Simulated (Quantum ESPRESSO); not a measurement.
# KNiF3 with and without spin polarisation, part 2 of 2

Does KNiF3 keep a moment from a parallel start?

Quantum ESPRESSO 7.5; PBE with U = 6 eV on Ni d (ortho-atomic projectors); plane waves with GBRV 1.5 PBE potentials, no spin-orbit coupling.

So far, absolute magnetization (μB): step 2 (run 1 (ferro +)) 2.02.

The database entry behind the starting cell differs from later determinations by our own check (about 0.35 % short), so it need not match the best structure at ambient conditions.

### 3. Run 2, typed as no spin polarisation

File pw.in:

```
&CONTROL
  calculation = 'scf'
  prefix = 'pwscf'
  outdir = './tmp'
  pseudo_dir = './pseudo'
  disk_io = 'nowf'
  tprnfor = .true.
  tstress = .true.
/
&SYSTEM
  ibrav = 0
  nat = 5
  ntyp = 3
  ecutwfc = 40
  ecutrho = 280
  nbnd = 33
  occupations = 'smearing'
  smearing = 'fd'
  degauss = 0.00367493
/
&ELECTRONS
  conv_thr = 1d-08
  electron_maxstep = 150
  mixing_beta = 0.3
/
ATOMIC_SPECIES
K      39.0983 k_pbe_v1.4.uspp.F.UPF
Ni     58.6934 ni_pbe_v1.4.uspp.F.UPF
F      18.9984 f_pbe_v1.4.uspp.F.UPF
CELL_PARAMETERS bohr
   7.5589044985    0.0000000000    0.0000000000
   0.0000000000    7.5589044985    0.0000000000
   0.0000000000    0.0000000000    7.5589044985
ATOMIC_POSITIONS crystal
K       0.0000000000    0.0000000000    0.0000000000
Ni      0.5000000000    0.5000000000    0.5000000000
F       0.5000000000    0.5000000000    0.0000000000
F       0.0000000000    0.5000000000    0.5000000000
F       0.5000000000    0.0000000000    0.5000000000
K_POINTS automatic
6 6 6 0 0 0
HUBBARD {ortho-atomic}
U Ni-3d 6.0000
```

The run is started by

```sh
$ OMP_NUM_THREADS=1 mpirun -n 2 pw.x -nk 2 -in pw.in > pw.out
```

What it wrote:

```text
[banner, memory and clock lines left out]
Program PWSCF v.7.5 starts

     Message from routine setup:
     using ibrav=0 with symmetry is DISCOURAGED, use correct ibrav instead

     bravais-lattice index     =            0
     lattice parameter (alat)  =       7.5589  a.u.
     unit-cell volume          =     431.8934 (a.u.)^3
     number of atoms/cell      =            5
     number of atomic types    =            3
     number of electrons       =        48.00
     number of Kohn-Sham states=           33
     kinetic-energy cutoff     =      40.0000  Ry
     charge density cutoff     =     280.0000  Ry
     scf convergence threshold =      1.0E-08
     mixing beta               =       0.3000
     number of iterations used =            8  plain     mixing
     Exchange-correlation=  SLA  PW   PBX  PBC
                           (   1   4   3   4   0   0   0)
     Hubbard projectors: ortho-atomic
     Hubbard parameters of DFT+U (Dudarev formulation) in eV:
     U(Ni-3d) =  6.0000

     Internal variables: lda_plus_u =T, lda_plus_u_kind = 0

     Internal variables: orbital_resolved =F, hub_pot_fix =F, apply_U = F

     celldm(1)=   7.558904  celldm(2)=   0.000000  celldm(3)=   0.000000
     celldm(4)=   0.000000  celldm(5)=   0.000000  celldm(6)=   0.000000

     crystal axes: (cart. coord. in units of alat)
               a(1) = (   1.000000   0.000000   0.000000 )
               a(2) = (   0.000000   1.000000   0.000000 )
               a(3) = (   0.000000   0.000000   1.000000 )

     reciprocal axes: (cart. coord. in units 2 pi/alat)
               b(1) = (  1.000000  0.000000  0.000000 )
               b(2) = (  0.000000  1.000000  0.000000 )
               b(3) = (  0.000000  0.000000  1.000000 )

     PseudoPot. # 1 for K  read from file:
     k_pbe_v1.4.uspp.F.UPF
     Pseudo is Ultrasoft + core correction, Zval =  9.0

     PseudoPot. # 2 for Ni read from file:
     ni_pbe_v1.4.uspp.F.UPF
     Pseudo is Ultrasoft + core correction, Zval = 18.0

     PseudoPot. # 3 for F  read from file:
     f_pbe_v1.4.uspp.F.UPF
     Pseudo is Ultrasoft, Zval =  7.0

     atomic species   valence    mass     pseudopotential
     K                 9.00    39.09830     K ( 1.00)
     Ni               18.00    58.69340     Ni( 1.00)
     F                 7.00    18.99840     F ( 1.00)

     48 Sym. Ops., with inversion, found

   Cartesian axes

     site n.     atom                  positions (alat units)
         1        K      tau(   1) = (   0.0000000   0.0000000   0.0000000  )
         2        Ni     tau(   2) = (   0.5000000   0.5000000   0.5000000  )
         3        F      tau(   3) = (   0.5000000   0.5000000   0.0000000  )
         4        F      tau(   4) = (   0.0000000   0.5000000   0.5000000  )
         5        F      tau(   5) = (   0.5000000   0.0000000   0.5000000  )

     number of k points=    20  Fermi-Dirac smearing, width (Ry)=  0.0037
                       cart. coord. in units 2pi/alat
        k(    1) = (   0.0000000   0.0000000   0.0000000), wk =   0.0092593
        k(    2) = (   0.0000000   0.0000000   0.1666667), wk =   0.0555556
        k(    3) = (   0.0000000   0.0000000   0.3333333), wk =   0.0555556
        k(    4) = (   0.0000000   0.0000000  -0.5000000), wk =   0.0277778
        k(    5) = (   0.0000000   0.1666667   0.1666667), wk =   0.1111111
        [... 15 further k-points ...]

     Dense  grid:    34265 G-vectors     FFT dimensions: (  45,  45,  45)

     Smooth grid:    14771 G-vectors     FFT dimensions: (  32,  32,  32)

     Check: negative core charge=   -0.000006

     Initial potential from superposition of free atoms

     starting charge      45.4966, renormalised to      48.0000

     STARTING HUBBARD OCCUPATIONS:

     =================== HUBBARD OCCUPATIONS ===================
     ------------------------ ATOM    2 ------------------------
     Tr[ns(  2)] =   8.00000
     [... lines left out ...]
     Number of occupied Hubbard levels =    8.0000

     Atomic wfc used for Hubbard projectors are orthogonalized

     Starting wfcs are   33 randomized atomic wfcs

     Self-consistent Calculation

     iteration #  1     ecut=    40.00 Ry     beta= 0.30
     Davidson diagonalization with overlap
     ethr =  1.00E-02,  avg # of iterations =  6.7

     =================== HUBBARD OCCUPATIONS ===================
     ------------------------ ATOM    2 ------------------------
     Tr[ns(  2)] =   6.03194
     [... lines left out ...]
     Number of occupied Hubbard levels =    6.0319

     total energy              =    -542.78848156 Ry
     estimated scf accuracy    <      10.86092646 Ry

     iteration #  2     ecut=    40.00 Ry     beta= 0.30
     Davidson diagonalization with overlap
     ethr =  1.00E-02,  avg # of iterations =  3.0

     total energy              =    -545.33344906 Ry
     estimated scf accuracy    <       6.21357589 Ry

     [... further iterations left out ...]

     iteration # 11     ecut=    40.00 Ry     beta= 0.30
     Davidson diagonalization with overlap
     ethr =  1.57E-10,  avg # of iterations =  3.0

     total energy              =    -546.19008554 Ry
     estimated scf accuracy    <       0.00000024 Ry

     iteration # 12     ecut=    40.00 Ry     beta= 0.30
     Davidson diagonalization with overlap
     ethr =  1.57E-10,  avg # of iterations =  2.0

     End of self-consistent calculation

     =================== HUBBARD OCCUPATIONS ===================
     ------------------------ ATOM    2 ------------------------
     Tr[ns(  2)] =   8.44000
     [... lines left out ...]
     Number of occupied Hubbard levels =    8.4400
     [... lines left out ...]
     the Fermi energy is     6.8619 ev

!    total energy              =    -546.19008634 Ry
     estimated scf accuracy    <          9.7E-09 Ry
     smearing contrib. (-TS)   =      -0.00109056 Ry
     internal energy E=F+TS    =    -546.18899578 Ry

     The total energy is F=E-TS. E is the sum of the following terms:
     one-electron contribution =    -388.90964711 Ry
     hartree contribution      =     218.30775447 Ry
     xc contribution           =     -72.84930446 Ry
     ewald contribution        =    -302.95325932 Ry
     Hubbard energy            =       0.21546064 Ry

     convergence has been achieved in  12 iterations

     Forces acting on atoms (cartesian axes, Ry/au):

     atom    1 type  1   force =     0.00000000    0.00000000    0.00000000
     atom    2 type  2   force =     0.00000000    0.00000000    0.00000000
     atom    3 type  3   force =     0.00000000    0.00000000    0.00000000
     atom    4 type  3   force =     0.00000000    0.00000000    0.00000000
     atom    5 type  3   force =     0.00000000    0.00000000    0.00000000

     Total force =     0.000000     Total SCF correction =     0.000000

     Computing stress (Cartesian axis) and pressure

          total   stress  (Ry/bohr**3)                   (kbar)     P=        0.35
   0.00000240   0.00000000   0.00000000            0.35        0.00        0.00
   0.00000000   0.00000240   0.00000000            0.00        0.35        0.00
   0.00000000   0.00000000   0.00000240            0.00        0.00        0.35
```

Run time: 14 s. Hardware: 2 MPI ranks of Arm Neoverse V2, shared host; peak memory 0.27 GiB.

Read from the output:

| Property | Result |
| --- | --- |
| smearing term TS | 0.01484 eV |
| pressure | 0.0354 GPa |
| final state | non-magnetic (no spin polarisation) |

### 4. The states side by side

An order is kept where moments of 0.15 μB or more survive with the typed signs; meshes match where a doubled cell samples the same k points as the first cell.

Orders:

```
               start    final state  typed order kept  energy over the lowest (meV a seeded atom)  largest site moment (μB)  net moment (μB a cell of the first run)  mesh matched  CPU time (s)
             ferro +  ferromagnetic               yes                                           0                     1.776                                        2           yes         53.54
no spin polarisation   non-magnetic                 -                                        2537                         0                                        0           yes         28.59
```

### 5. Occupations of the corrected shells in the lowest state

Occupations of the Hubbard shells:

```
block  type  shell  spin  electrons             occupation numbers
    2    Ni     3d    up      4.989  0.998 0.998 0.998 0.998 0.998
    2    Ni     3d  down      3.164  0.089 0.089 0.995 0.995 0.995
```

### 6. Summary of results

```yaml
state_found: ferromagnetic (from ferro +)
largest_site_moment: 1.78 μB
state_without_moments_under_the_same_u: 2537 meV a seeded atom higher
```

**Reading.** Under a U the spinless run pays the Hubbard penalty of a partly filled shell, so its energy overstates what forming the moments gains. No opposed start was run, so this says nothing of the order that the crystal takes. In another run degenerate orbitals of a corrected shell are partly filled, so under the U its energy may be too high.

[Logs and program files are shortened in this print: banners, set-up blocks, solver, clock and traceback lines can be left out without a mark of their own.]

[Logs are printed without paths, hosts, clocks, repeated set-up lines and the standing remarks that a program may print on its own settings, such as how far it seeks lower states.]

[Hosts, paths, dates, database ids (printed as entryN), source tags and the programs' standing remarks are cut or masked in the printed files.]

[Where a cell is said to come from a database of computed structures, the database is the Materials Project.]
